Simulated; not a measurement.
**Collinear magnetic orders of RbFe2As2**

Aim: find out whether RbFe2As2 carries moments, and which collinear order costs least.

Main program and level: unnamed code; PBEsol; plane-wave spin-polarised DFT, collinear, default PAW files, self-consistent single point.

Most raw output is cut from this account.

In doubt: couplings from runs with rigid moments are approximate, which bears on exchange couplings and what follows from them.

## (1) The structure

The structure is tetragonal, space group I4/mmm (No. 139). Conventional cell: a = 3.638 Å, b = 3.638 Å, c = 15.423 Å, α = 90.00°, β = 90.00°, γ = 90.00°. Rb has 8 As at 3.46 Å and 4 Rb at 3.64 Å nearest. Nearest to Fe lie 4 As at 2.38 Å and 4 Fe at 2.57 Å. Nearest to As lie 4 Fe at 2.38 Å and 4 Rb at 3.46 Å. Farther neighbours are not listed.

## (2) Start 1: ferro ++

The first start has every moment pointing the same way.

File input.yaml:

```yaml
crystal:
  lattice:
    - [-1.81905672, 1.81905672, 7.71132188]
    - [1.81905672, -1.81905672, 7.71132188]
    - [1.81905672, 1.81905672, -7.71132188]
  atoms:
    - { symbol: Rb, position: [0.0, 0.0, 0.0] }
    - { symbol: Fe, position: [0.75, 0.25, 0.5], spin: 2.8 }
    - { symbol: Fe, position: [0.25, 0.75, 0.5], spin: 2.8 }
    - { symbol: As, position: [0.34952521, 0.34952521, 0.0] }
    - { symbol: As, position: [0.65047479, 0.65047479, 0.0] }
magnetization:
  spin_polarized: true
kpoints:
  mp_grid: { grid: [18, 18, 18] }
hamiltonian:
  xc: pbesol
scf:
  occupations: { method: fermi_dirac, width: 0.1 }
  lower_state_search: "off"
checkpoint:
  write: ground.run
  compress: false
  write_wavefunctions: false
  write_every: 100000
```

On the command line:

```bash
dft run input.yaml --threads 4 --pin off --max-ram 8192MiB --backend cpu --events-out ev --progress --plain --runs-dir out
```

Wall time 1.7 min (4 threads of Arm Neoverse V2, shared host); peak memory 2.5 GiB.

Site moment by atom:

| atom | site moment (μB) |
| --- | --- |
| Rb1 | -0.01 |
| Fe2 | 1.20 |
| Fe3 | 1.20 |
| As4 | -0.08 |
| As5 | -0.08 |

The run ends ferromagnetic, with moments up to 1.20 μB.

## (3) Order 2, typed as antiferro +−

Now an order with opposed moments, at the same cutoff and smearing.

input.yaml, as its differences from that of step 2:

```diff
@@ -8,3 +8,3 @@
     - { symbol: Fe, position: [0.75, 0.25, 0.5], spin: 2.8 }
-    - { symbol: Fe, position: [0.25, 0.75, 0.5], spin: 2.8 }
+    - { symbol: Fe, position: [0.25, 0.75, 0.5], spin: -2.8 }
     - { symbol: As, position: [0.34952521, 0.34952521, 0.0] }
```

Run time: 3.4 min. Hardware: 4 threads; peak memory 2.7 GiB; 14 min of CPU time.

Site moment by atom:

| atom | site moment (μB) |
| --- | --- |
| Rb1 | 0.00 |
| Fe2 | 1.53 |
| Fe3 | -1.53 |
| As4 | 0.00 |
| As5 | 0.00 |

The run ends antiferromagnetic, with moments up to 1.53 μB, 17.4 meV an atom above the first run in free energy.

## (4) Run 3 (antiferro q=(0,0,1/2) +−+−)

Wavevectors q are in fractions of the reciprocal vectors of the first cell as typed.

This order needs a doubled cell of 10 atoms.

input.yaml, the sections that differ from step 3:

```yaml
crystal:
  lattice:
    - [-1.81905672, 1.81905672, 7.71132188]
    - [1.81905672, -1.81905672, 7.71132188]
    - [3.63811344, 3.63811344, -15.42264376]
  atoms:
    - { symbol: Rb, position: [0.0, 0.0, 0.0] }
    - { symbol: Rb, position: [0.0, 0.0, 0.5] }
    - { symbol: Fe, position: [0.75, 0.25, 0.25], spin: 2.8 }
    - { symbol: Fe, position: [0.75, 0.25, 0.75], spin: -2.8 }
    - { symbol: Fe, position: [0.25, 0.75, 0.25], spin: 2.8 }
    - { symbol: Fe, position: [0.25, 0.75, 0.75], spin: -2.8 }
    - { symbol: As, position: [0.34952521, 0.34952521, 0.0] }
    - { symbol: As, position: [0.34952521, 0.34952521, 0.5] }
    - { symbol: As, position: [0.65047479, 0.65047479, 0.0] }
    - { symbol: As, position: [0.65047479, 0.65047479, 0.5] }
kpoints:
  mp_grid: { grid: [18, 18, 9] }
# magnetization, hamiltonian, scf, checkpoint: as in step 3
```

Wall time 4.1 min (4 threads); peak memory 6.7 GiB; 16 min of CPU time.

Site moment by atom:

| atom | site moment (μB) |
| --- | --- |
| Rb1 | 0.00 |
| Rb2 | 0.00 |
| Fe3 | 1.31 |
| Fe4 | -1.31 |
| Fe5 | 1.31 |
| Fe6 | -1.31 |
| As7 | 0.00 |
| As8 | 0.00 |
| As9 | 0.00 |
| As10 | 0.00 |

The run ends antiferromagnetic, with moments up to 1.31 μB, 9.79 meV an atom above the first run in free energy.

## (5) Run 4 (antiferro q=(0,1/2,0) +−+−)

The cell is doubled to 10 atoms to hold this order.

This run holds the same structure in another cell (b 8.129 → 16.258 Å, c 16.258 → 8.129 Å).

input.yaml, the sections that differ from step 4:

```yaml
crystal:
  lattice:
    - [-1.81905672, 1.81905672, 7.71132188]
    - [3.63811344, -3.63811344, 15.42264376]
    - [1.81905672, 1.81905672, -7.71132188]
  atoms:
    - { symbol: Rb, position: [0.0, 0.0, 0.0] }
    - { symbol: Rb, position: [0.0, 0.5, 0.0] }
    - { symbol: Fe, position: [0.75, 0.125, 0.5], spin: 2.8 }
    - { symbol: Fe, position: [0.75, 0.625, 0.5], spin: -2.8 }
    - { symbol: Fe, position: [0.25, 0.375, 0.5], spin: 2.8 }
    - { symbol: Fe, position: [0.25, 0.875, 0.5], spin: -2.8 }
    - { symbol: As, position: [0.34952521, 0.174762605, 0.0] }
    - { symbol: As, position: [0.34952521, 0.674762605, 0.0] }
    - { symbol: As, position: [0.65047479, 0.325237395, 0.0] }
    - { symbol: As, position: [0.65047479, 0.825237395, 0.0] }
kpoints:
  mp_grid: { grid: [18, 9, 18] }
# magnetization, hamiltonian, scf, checkpoint: as in step 4
```

It took 2.4 s on 4 threads; peak memory 0.37 GiB.

The program refused the input before any cycle.

## (6) The states side by side

Lowest of the starts tried; no proof of the ground state. Ranking, by row:

| typed order | final state | order kept | energy over the lowest (meV an atom) | energy (meV a magnetic atom) | largest moment (μB) | net moment (μB a cell) | atoms |
| --- | --- | --- | --- | --- | --- | --- | --- |
| ferro ++ | ferromagnetic | yes | 0 | 0 | 1.204 | 2.154 | 5 |
| antiferro q=(0,0,1/2) +-+- | antiferromagnetic | yes | 9.792 | 24.48 | 1.315 | 0 | 10 |
| antiferro +- | antiferromagnetic | yes | 17.35 | 43.38 | 1.532 | -0.002 | 5 |

## (7) Do the couplings give these energies?

Couplings from a run on the lowest state (rigid moments), the nearest shells, then any above a tenth of the largest J:

| pair | distance (Å) | mean J (meV) | range within the shell (meV) |
| --- | --- | --- | --- |
| Fe–Fe | 2.57 | 3.44 | 0 |
| Fe–Fe | 3.64 | -0.641 | 0 |
| Fe–Fe | 5.15 | 0.459 | 0 |
| Fe–Fe | 5.75 | 0.167 | 0 |
| Fe–Fe | 7.28 | -0.406 | 0 |
| Fe–Fe | 7.71 | -0.180 | 0.11 |
| Fe–Fe | 8.13 | -0.168 | 0.41 |
| Fe–Fe | 8.53 | -0.0113 | 0.11 |

With E = −Σ J e·e over ordered pairs, summed pair by pair out to 11.21 Å, the orders cost (meV a magnetic atom):

| typed order | self-consistent | from the couplings |
| --- | --- | --- |
| ferro ++ | 0.0 | 0.0 |
| antiferro q=(0,0,1/2) +-+- | 24.5 | 4.5 |
| antiferro +- | 43.4 | 29.6 |

## (8) Summary of results

| Quantity | Value |
| --- | --- |
| lowest state found | ferromagnetic (typed ferro ++) |
| largest site moment in that state | 1.20 μB |
| net moment a cell in that state | 2.15 μB |
| next state | antiferromagnetic, 24.5 meV a magnetic atom higher |

Of the runs that finished, the ferromagnetic state from the start «ferro ++» lies lowest, with moments up to 1.20 μB, 24 meV a magnetic atom below the next, an antiferromagnetic state. A coupling run on the lowest state with moments reads a negative rotation (-0.96 meV a cell at q = (0.00, 0.00, 0.11) of its cell, a point of a coarse mesh), so another order, collinear or not, may lie lower; for orders in the ranking the self-consistent energies outweigh this reading. The couplings rank the orders as the self-consistent runs do; the largest miss is 20.0 meV, on an order at 24.5 meV. Not in the ranking, since the run did not finish: «antiferro q=(0,1/2,0) +−+−». These are free energies at a smearing of 0.1 eV; extrapolated to zero width the step to the next state is 30.7 meV a magnetic atom.

What this leaves open: Only free energies at a smearing of 0.1 eV are compared; with states at the Fermi level the differences shift at zero width. Only 3 distinct end states were reached, which is no proof of the ground state: further patterns and wavevectors are not in the ranking. The cell is a computed entry of a database, at its computed volume; whether it is the phase that this substance takes at low temperature was not checked, so the results belong to this structure alone. The program's own search for lower states was off in the run that this rests on.

[Logs and program files are shortened in this print: banners, set-up blocks, solver, clock and traceback lines can be left out without a mark of their own.]

[Logs are printed without paths, hosts, clocks, repeated set-up lines and the standing remarks that a program may print on its own settings, such as how far it seeks lower states.]

[Hosts, paths, dates, database ids (printed as entryN), source tags and the programs' standing remarks are cut or masked in the printed files.]

[Where a cell is said to come from a database of computed structures, the database is the Materials Project.]
